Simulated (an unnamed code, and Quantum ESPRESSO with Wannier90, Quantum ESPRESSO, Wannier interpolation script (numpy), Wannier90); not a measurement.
## NaVSe2: Hall conductivities by two programs

The same cell of NaVSe2 goes through two programs. Which numbers are robust?

Method: PBE, plane waves, spinors with spin–orbit coupling; Wannier interpolation, in the unnamed code, and Quantum ESPRESSO with Wannier90.

Report form: the programs' logs are mostly left out.

**1. Set-up**

It takes space group R-3m (No. 166, trigonal). The conventional cell has a = 3.763 Å, b = 3.763 Å, c = 20.312 Å, α = 90.00°, β = 90.00°, γ = 120.00°. Nearest to Na lie 6 Se at 2.94 Å. Nearest to V lie 6 Se at 2.59 Å. Se has 3 V at 2.59 Å and 3 Na at 2.94 Å nearest. Farther neighbours and most contacts between anions are not listed.

As a file:

```cif
data_structure
_symmetry_space_group_name_H-M 'R-3m:H'
_symmetry_Int_Tables_number 166
_cell_length_a 3.7631
_cell_length_b 3.7631
_cell_length_c 20.3116
_cell_angle_alpha 90.000
_cell_angle_beta 90.000
_cell_angle_gamma 120.000
_cell_volume 249.09
loop_
_atom_site_label
_atom_site_type_symbol
_atom_site_symmetry_multiplicity
_atom_site_Wyckoff_symbol
_atom_site_fract_x
_atom_site_fract_y
_atom_site_fract_z
_atom_site_occupancy
Na1 Na 3 b 0.66667 0.33333 0.83333 1
V1 V 3 a 0.00000 0.00000 0.00000 1
Se1 Se 6 c 0.33333 0.66667 0.93055 1
```

The cell is taken from the Materials Project. The cell comes from a database of computed structures and need not be a phase that has been made.

**2. Self-consistent run, the unnamed code**

Without spin–orbit coupling the anomalous Hall conductivity of a collinear magnet vanishes, so the run uses two-component states. It also sets the energy scale for the windows of the Wannier step. With the coupling on, the direction of the moments lowers the symmetry and decides which components may be finite. A path through the zone is solved too, as a test for the model.

Starting order: parallel moments, majority spin along (0.00, 0.00, 1.00).

Input file input.yaml:

```yaml
crystal:
  lattice:
    - [1.8815272839, 1.0863002839, 6.7705448474]
    - [-1.8815272839, 1.0863002839, 6.7705448474]
    - [0.0, -2.1726005677, 6.7705448474]
  atoms:
    - { symbol: Na, position: [0.5, 0.5, 0.5] }
    - { symbol: V, position: [0.0, 0.0, 0.0], spin: 2.0, spin_axis: [0.0, 0.0, 1.0] }
    - { symbol: Se, position: [0.2638869, 0.2638869, 0.2638869] }
    - { symbol: Se, position: [0.7361131, 0.7361131, 0.7361131] }
kpoints:
  mp_grid: { grid: [5, 5, 5] }
  band_path:
    path:
      - [0.0, 0.0, 0.0]
      - [0.5, 0.5, 0.5]
      - [0.8161715945, 0.1838284055, 0.5]
      - [0.5, -0.1838284055, 0.1838284055]
      - [0.5, 0.0, 0.0]
      - [0.0, 0.0, 0.0]
    npoints: 15
scf:
  occupations: { method: fermi_dirac, width: 0.05 }
  n_extra_bands: 12
  max_iter: 120
hamiltonian:
  xc: pbe
  pseudopotentials: { kind: nc_fr }
magnetization:
  noncollinear: true
  spin_orbit: true
basis:
  ecutwfc: 840.0
output:
  write_bands: true
  eigenvalues: true
checkpoint:
  write: ck
```

Command:

```console
> dft run input.yaml --threads 4 --pin off --max-ram 9216MiB --backend cpu --events-out ev --progress --plain --runs-dir out
```

It took 57 s on 4 threads of Arm Neoverse V2, shared host; peak memory 1.5 GiB.

Numbers from this step:

- Fermi energy: 9.093 eV
- magnetization: 2.002 μB

The run ends ferromagnetic, in the typed pattern.

The cutoff lies under the one recommended for these potentials, to save time; total energies need not be converged at it.

**3. Overlaps and projections**

The dense sums are done on a tight-binding model made from this coarse mesh. The frozen window covers the Fermi energy, where the model has to be best; the outer window reaches high to give the trial orbitals states to project on.

Trial orbitals: V 4s, V 3d, Se 4s and Se 4p (28 spinor functions). The windows are counted from the Fermi energy of the run before: outer to 10.9 eV above it, frozen to 2.0 eV.

input.yaml, the sections that differ from step 2:

```yaml
kpoints:
  mp_grid: { grid: [5, 5, 5] }
checkpoint:
  read: ck
  post_process_only: true
output:
  wannier:
    kmesh: [4, 4, 4]
    projections:
      - { species: V, l: s, shell: 4 }
      - { species: V, l: d, shell: 3 }
      - { species: Se, l: s, shell: 4 }
      - { species: Se, l: p, shell: 4 }
    seedname: w
    disentanglement: { window: [-4.82, 20.03], frozen_window: [-4.82, 11.09] }
# crystal, scf, hamiltonian, magnetization, basis: as in step 2
```

Run time: 2.6 min. Hardware: 4 threads; peak memory 1.7 GiB.

The run warns that some states missed the solver's threshold; the test on the path below shows whether that reached the model.

The run wrote the overlaps, projections and energies for the next step.

**4. Berry-phase sums**

The Berry curvature peaks sharply where spin–orbit coupling splits states near the Fermi energy, so the sum is repeated on finer meshes, and a temperature smooths the occupation step.

A script picks the subspace from the projections, lowers the spread by a short descent, and takes spin and orbital operators from the orthonormalised projections. Pairs of states closer than 0.02 eV are damped in the spin and orbital sums (the key broadening serves the optics alone). Meshes are rounded to multiples of the Wannier mesh, and the results are averaged over the point group, which imposes its zeros and equalities. The tops of the windows are set anew from the energies on the Wannier mesh. Vectors are given as (σ_yz, σ_zx, σ_xy). The axis is that of the majority spin, which the programs print as a positive magnetization (up less down electrons); the magnetic moment of electrons points against their spin, so papers that count along it give the other sign.

Input file berry.in:

```
seed = w
model = projections
fermi_energy = 9.09330
temperature = 300
threads = 4
electrons = 18
moments = 0.000 -0.000 -0.005  0.000 -0.000 1.795  -0.000 0.000 -0.047  -0.000 0.000 -0.047
meshes = 24 24 24  52 52 52  80 80 80
reduce_mesh = true
outer_window = -4.82 19.91
frozen_window = -4.82 11.09
subspace_iterations = 15
spread_steps = 150
start = atomic
broadening = 0.1
plane = -0.5 -0.0 -0.5  1 0 0  0 0 1
plane_points = 61
node_window = 0.2
node_mesh = 14
tight_binding_limit = true
bands_file = bands.tsv
path = 0 0 0  0.5 0.5 0.5  0.81617159 0.18382841 0.5  0.5 -0.18382841 0.18382841  0.5 0 0  0 0 0
check_window = 1.5
```

Command:

```console
> python berry.py berry.in
```

Wall time 54 s (4 threads); peak memory 0.31 GiB.

The model follows the run's bands within 1.5 eV of the Fermi energy to 16 meV r.m.s. and 108 meV at worst, inside the 50 and 400 meV that were set as limits.

On the meshes from coarse to fine the Hall conductivity along the spin axis at 300 K reads 325, 317 and 315 S/cm. The last step changes it by under 1 %, so at the Fermi energy the sum has settled for this model.

On the meshes from coarse to fine the spin Hall component z:xy at 300 K reads -142, -139 and -138 (hbar/e) S/cm. The last step changes it by under 1 %, so at the Fermi energy the sum has settled for this model.

T = 300 K, mesh [80, 80, 80]. The anomalous Hall conductivity, xy by shift of the Fermi energy, zero at the neutral filling:

shift of the Fermi energy (eV), anomalous Hall conductivity, xy (S/cm) and a bar from the least value:
```
    -1.50        -64 ###############
    -1.40        -35 ################
    -1.30        -25 #################
    -1.20         16 ##################
    -1.10        117 #####################
    -1.00        190 ########################
    -0.90        202 ########################
    -0.80        365 ##############################
    -0.65        308 ############################
    -0.55        124 ######################
    -0.45       -410 ###
    -0.35       -502 
    -0.25       -200 ##########
    -0.15        -16 #################
    -0.05        266 ###########################
     0.00        315 ############################
     0.05        273 ###########################
     0.15         98 #####################
     0.25          3 #################
     0.35         -2 #################
     0.45          0 #################
     0.55          0 #################
     0.65          0 #################
     0.80          0 #################
     0.90          0 #################
     1.00         -1 #################
     1.10         -4 #################
     1.20         -6 #################
     1.30         -6 #################
     1.40         23 ##################
     1.50        234 #########################
```

T = 300 K, mesh [80, 80, 80]. Table of spin Hall conductivity, z:xy by shift of the Fermi energy, zero at the neutral filling:

shift of the Fermi energy (eV), spin Hall conductivity, z:xy ((hbar/e) S/cm) and a bar from the least value:
```
    -1.50        160 #####################
    -1.40        216 #########################
    -1.35        237 ###########################
    -1.25        268 #############################
    -1.20        281 ##############################
    -1.10        284 ##############################
    -1.00        263 #############################
    -0.95        243 ###########################
    -0.85        194 ########################
    -0.75        150 ####################
    -0.70        141 ####################
    -0.60        109 ##################
    -0.55        118 ##################
    -0.45        269 #############################
    -0.35        253 ############################
    -0.30        184 #######################
    -0.20         47 #############
    -0.10        -35 #######
    -0.05       -114 ##
     0.00       -138 
     0.05       -121 #
     0.10        -90 ###
     0.20        -11 #########
     0.30          3 ##########
     0.35          2 ##########
     0.45          1 ##########
     0.55          1 ##########
     0.60          1 ##########
     0.70          1 ##########
     0.75          1 ##########
     0.85          1 ##########
     0.95          1 ##########
     1.00          1 ##########
     1.10          1 ##########
     1.20          2 ##########
     1.25          2 ##########
     1.35          7 ##########
     1.40         15 ###########
     1.50         70 ###############
```

**5. The state with spin–orbit coupling, Quantum ESPRESSO**

The second program starts from the same cell and the same pattern of moments (typed as fractions of the valence charge, somewhat larger).

Starting order: parallel moments, majority spin along (0.00, 0.00, 1.00).

Input file scf.in:

```
&control
  calculation = 'scf', prefix = 'w', outdir = './tmp', pseudo_dir = './pseudo'
/
&system
  ibrav = 0, nat = 4, ntyp = 3
  ecutwfc = 66
  occupations = 'smearing', smearing = 'fd', degauss = 0.003675
  nbnd = 67
  noncolin = .true., lspinorb = .true.
  starting_magnetization(2) = 0.231, angle1(2) = 0.0000, angle2(2) = 0.0000
/
&electrons
  conv_thr = 1e-09, mixing_beta = 0.4, mixing_mode = 'plain', electron_maxstep = 100
/
CELL_PARAMETERS angstrom
 1.88152728 1.08630028 6.77054485
 -1.88152728 1.08630028 6.77054485
 0.00000000 -2.17260057 6.77054485
ATOMIC_SPECIES
 Na 1.0 Na.upf
 V 1.0 V.upf
 Se 1.0 Se.upf
ATOMIC_POSITIONS crystal
 Na 0.50000000 0.50000000 0.50000000
 V 0.00000000 0.00000000 0.00000000
 Se 0.26388690 0.26388690 0.26388690
 Se 0.73611310 0.73611310 0.73611310
K_POINTS automatic
 5 5 5 0 0 0
```

Command:

```console
> OMP_NUM_THREADS=1 mpirun -n 4 pw.x -nk 4 -in scf.in > scf.out
```

Read from the output:

| Item | Value |
| --- | --- |
| Fermi energy | 9.089 eV |
| magnetization | 0, 0, 2 μB |
| absolute magnetization | 2.48 μB |

The run ends ferromagnetic, in the typed pattern.

**6. Non-self-consistent run**

This interface needs every point of a uniform mesh, without symmetry, and many empty states for the outer window.

Input file nscf.in:

```
&control
  calculation = 'nscf', prefix = 'w', outdir = './tmp', pseudo_dir = './pseudo', verbosity = 'low'
/
&system
  ibrav = 0, nat = 4, ntyp = 3
  ecutwfc = 66
  occupations = 'smearing', smearing = 'fd', degauss = 0.003675
  nbnd = 80
  noncolin = .true., lspinorb = .true.
  starting_magnetization(2) = 0.231, angle1(2) = 0.0000, angle2(2) = 0.0000
  nosym = .true., noinv = .true.
/
&electrons
  conv_thr = 1e-09, mixing_beta = 0.4, mixing_mode = 'plain', electron_maxstep = 100, diago_full_acc = .true.
/
CELL_PARAMETERS angstrom
 1.88152728 1.08630028 6.77054485
 -1.88152728 1.08630028 6.77054485
 0.00000000 -2.17260057 6.77054485
ATOMIC_SPECIES
 Na 1.0 Na.upf
 V 1.0 V.upf
 Se 1.0 Se.upf
ATOMIC_POSITIONS crystal
 Na 0.50000000 0.50000000 0.50000000
 V 0.00000000 0.00000000 0.00000000
 Se 0.26388690 0.26388690 0.26388690
 Se 0.73611310 0.73611310 0.73611310
K_POINTS crystal
64
 0.0000000000 0.0000000000 0.0000000000 0.01562500
 0.0000000000 0.0000000000 0.2500000000 0.01562500
 0.0000000000 0.0000000000 0.5000000000 0.01562500
 ... (the rest of the uniform mesh)
```

Command:

```console
> OMP_NUM_THREADS=1 mpirun -n 4 pw.x -nk 4 -in nscf.in > nscf.out
```

**7. The interface to Wannier90**

Overlaps between neighbouring points give spreads and the position operator; the spin matrices serve the spin current.

Input file pw2wan.in:

```
&inputpp
  outdir = './tmp', prefix = 'w', seedname = 'w'
  write_mmn = .true., write_amn = .true., write_spn = .true., spn_formatted = .true.
/
```

Command:

```console
> OMP_NUM_THREADS=1 mpirun -n 4 pw2wannier90.x -in pw2wan.in > pw2wannier90.out
```

**8. Wannier90**

The subspace is chosen for smoothness across the zone with the frozen states kept; with no localisation steps the functions are the projections of the trial orbitals on that subspace.

Input file w.win:

```
num_wann = 28
num_bands = 44
exclude_bands = 1-36
dis_win_max = 19.22
dis_froz_max = 11.09
dis_num_iter = 100
dis_conv_tol = 1e-7
dis_mix_ratio = 0.8
num_iter = 0
conv_tol = 1e-6
conv_window = 4
num_print_cycles = 50
guiding_centres = true
spinors = true
spn_formatted = true
write_u_matrices = true
begin projections
f=0.000000,0.000000,0.000000:s;d
f=0.263887,0.263887,0.263887:s;p
f=0.736113,0.736113,0.736113:s;p
end projections
begin unit_cell_cart
ang
 1.88152728 1.08630028 6.77054485
 -1.88152728 1.08630028 6.77054485
 0.00000000 -2.17260057 6.77054485
end unit_cell_cart
begin atoms_frac
Na 0.50000000 0.50000000 0.50000000
V 0.00000000 0.00000000 0.00000000
Se 0.26388690 0.26388690 0.26388690
Se 0.73611310 0.73611310 0.73611310
end atoms_frac
mp_grid = 4 4 4
begin kpoints
 0.0000000000 0.0000000000 0.0000000000
 0.0000000000 0.0000000000 0.2500000000
 0.0000000000 0.0000000000 0.5000000000
 ... (the rest of the uniform mesh)
end kpoints
```

Command:

```console
> OMP_NUM_THREADS=1 mpirun -n 4 wannier90.x w > wannier90.out
```

Wannier90's subspace iteration was stopped at its cap, which is common practice; the check of the interpolation is the first test of the model.

This step gave:

- gauge-invariant spread: 37.38 Å²
- diagonal spread: 0.03872 Å²
- off-diagonal spread: 11.51 Å²
- total spread: 48.92 Å²

Interpolated by postw90 (geninterp) along a path through the zone, the model misses the run's bands near the Fermi energy by 18 meV r.m.s. (123 meV at most).

**9. Sums over the zone**

The same sums are made on Wannier90's model.

A script takes Wannier90's subspace and gauge as they are, with no iterations of its own, and reads the exact spin matrices. Pairs of states closer than 0.02 eV are damped in the spin and orbital sums (the key broadening serves the optics alone). Meshes are rounded to multiples of the Wannier mesh, and the results are averaged over the point group, which imposes its zeros and equalities. Vectors are given as (σ_yz, σ_zx, σ_xy). The axis is that of the majority spin, which the programs print as a positive magnetization (up less down electrons); the magnetic moment of electrons points against their spin, so papers that count along it give the other sign.

Input file berry.in:

```
seed = w
model = wannier90
reduce_mesh = true
fermi_energy = 9.08922
temperature = 300
threads = 4
electrons = 18
moments = -0.000 0.000 -0.004  0.000 -0.000 1.907  0.000 0.000 -0.087  0.000 0.000 -0.087
meshes = 24 24 24  52 52 52  80 80 80
outer_window = -4.87 19.22
frozen_window = -4.87 11.09
broadening = 0.2
plane = -0.0 -0.5 -0.5  0 1 0  0 0 1
plane_points = 61
node_window = 0.2
node_mesh = 14
```

Command:

```console
> python berry.py berry.in
```

Run time: 42 s. Hardware: 4 threads; peak memory 0.28 GiB; 2.2 min of CPU time.

The model follows the run's bands within 1.5 eV of the Fermi energy to 18 meV r.m.s. and 123 meV at worst, inside the 50 and 400 meV that were set as limits.

On the meshes from coarse to fine the Hall conductivity along the spin axis at 300 K reads 326, 308 and 310 S/cm. The last step changes it by under 1 %, so at the Fermi energy the sum has settled for this model.

On the meshes from coarse to fine the spin Hall component z:xy at 300 K reads -142, -136 and -137 (hbar/e) S/cm. The last step changes it by under 1 %, so at the Fermi energy the sum has settled for this model.

**10. The two chains compared**

Potentials: norm-conserving in the unnamed code, norm-conserving in Quantum ESPRESSO (the same PseudoDojo files). Cutoffs 840 and 898 eV, self-consistent meshes 5×5×5 and 5×5×5, smearing 0.05 and 0.05 eV.

| quantity | unnamed code | Quantum ESPRESSO |
| --- | --- | --- |
| Hall conductivity along the spin axis (S/cm) | 315 | 310 |
| Nernst conductivity along the spin axis (A/(m K)) | 0.18 | 0.17 |
| spin Hall conductivity ((hbar/e) S/cm) | -138 | -137 |
| miss along the path near the Fermi energy, r.m.s. (eV) | 0.01580 | 0.0177 |

The runs together. Anomalous Hall conductivity against shift of the Fermi energy, zero at the neutral filling:

| shift of the Fermi energy (eV) | unnamed code (S/cm) | Quantum ESPRESSO (S/cm) |
| --- | --- | --- |
| -1.50 | -63.8 | -33.9 |
| -1.40 | -35.2 | -20.4 |
| -1.35 | -32.1 | -14 |
| -1.25 | -9.9 | 19.4 |
| -1.20 | 16 | 47.9 |
| -1.10 | 117 | 146 |
| -1.00 | 190 | 212 |
| -0.95 | 194 | 225 |
| -0.85 | 276 | 302 |
| -0.75 | 412 | 410 |
| -0.70 | 382 | 385 |
| -0.60 | 250 | 248 |
| -0.55 | 124 | 143 |
| -0.45 | -410 | -356 |
| -0.35 | -502 | -498 |
| -0.30 | -370 | -379 |
| -0.20 | -84.8 | -92.8 |
| -0.10 | 90.9 | 78.4 |
| -0.05 | 266 | 258 |
| 0.00 | 315 | 310 |
| 0.05 | 273 | 269 |
| 0.10 | 205 | 206 |
| 0.20 | 28.8 | 30 |
| 0.30 | -2.7 | -3.4 |
| 0.35 | -2 | -2.3 |
| 0.45 | -0.3 | -0.1 |
| 0.55 | -0.2 | 0 |
| 0.60 | -0.2 | 0 |
| 0.70 | -0.2 | 0 |
| 0.75 | -0.2 | 0 |
| 0.85 | -0.3 | -0.1 |
| 0.95 | -0.7 | -0.5 |
| 1.00 | -1.1 | -0.9 |
| 1.10 | -3.7 | -2.8 |
| 1.20 | -6.1 | -4.9 |
| 1.25 | -2.4 | -0.7 |
| 1.35 | -5 | 5.4 |
| 1.40 | 23 | 37.5 |
| 1.50 | 234 | 190 |

**11. By hand**

The volume an atom is 20.76 Å³, and its cube root, d = 2.75 Å, serves as a length scale. One conductance quantum over that length gives (e²/h)/d = 3.874×10⁻⁵ S / 2.75×10⁻⁸ cm = 1409 S/cm. The computed 310 S/cm is 0.22 of that. For a sample with a resistivity of 50 μΩ cm (σ = 2×10⁴ S/cm, a value assumed for the example) the Hall angle would be 310/20000 = 1.6 %.

**12. Summary of results**

```
Hall conductivity along the spin axis, unnamed          : 315 S/cm
Hall conductivity along the spin axis, Quantum ESPRESSO : 310 S/cm
spin Hall conductivity, unnamed                         : -138 (hbar/e) S/cm
spin Hall conductivity, Quantum ESPRESSO                : -137 (hbar/e) S/cm
```

What this shows: The Hall conductivities, 315 and 310, differ by 1.6 % of the larger. The spin Hall conductivities, -138 and -137, differ by 0.72 % of the larger. A shift of the Fermi energy by ±0.1 eV moves the largest component of the unnamed-code model between 90.9 and 315 S/cm, so doping, disorder or another functional can change it much. Leaving out the off-diagonal position elements (the tight-binding limit) moves the Hall vector by 0.35 %. The Nernst value follows the slope of the Hall curve: the Mott formula on that slope gives -0.048 A/(m K) against 0.18 from the full integral, so the curve bends within a few kT and the linear formula is rough. Over the scan the two curves (xy) lie furthest apart at a shift of -0.50 eV (-150 against -92.7), which is 11 % of the larger curve's peak. Both models are summed by one script on like meshes, so this tests the states and the Wannier functions, not the sum. The spin operators differ too: projected for the unnamed code, exact for Quantum ESPRESSO. postw90, at 0 K, on coarse meshes and at the typed Fermi energy, gives a Hall vector of (0, -4, 137) S/cm on 20×20×20 and a spin Hall component z:xy of -75.3 on 24×24×24; sums at 0 K on such meshes scatter widely, and this one lies far from the dense value. The self-consistent runs give net moments of 2.00 and 2.00 μB a cell. In the results only the spin Hall component with the spin along the moments is given; where spin–orbit splittings are small, it also hangs on the damping of close pairs (0.02 eV here). Only the intrinsic part is computed; wherever there are carriers, scattering adds side-jump and skew parts of either sign. The typed magnetic state was kept; it was not shown to be the lowest, and a real sample may order otherwise. The cell comes from a database of computed structures and need not be a phase that has been made.

[Logs and program files are shortened in this print: banners, set-up blocks, solver, clock and traceback lines can be left out without a mark of their own.]

[Logs are printed without paths, hosts, clocks, repeated set-up lines and the standing remarks that a program may print on its own settings, such as how far it seeks lower states.]

[Hosts, paths, dates, database ids (printed as entryN), source tags and the programs' standing remarks are cut or masked in the printed files.]

[Where a cell is said to come from a database of computed structures, the database is the Materials Project.]

[Lattice constants of own cells that a recipe calls measured were typed without a cited source.]

[This study's Quantum ESPRESSO runs used version 7.5.]
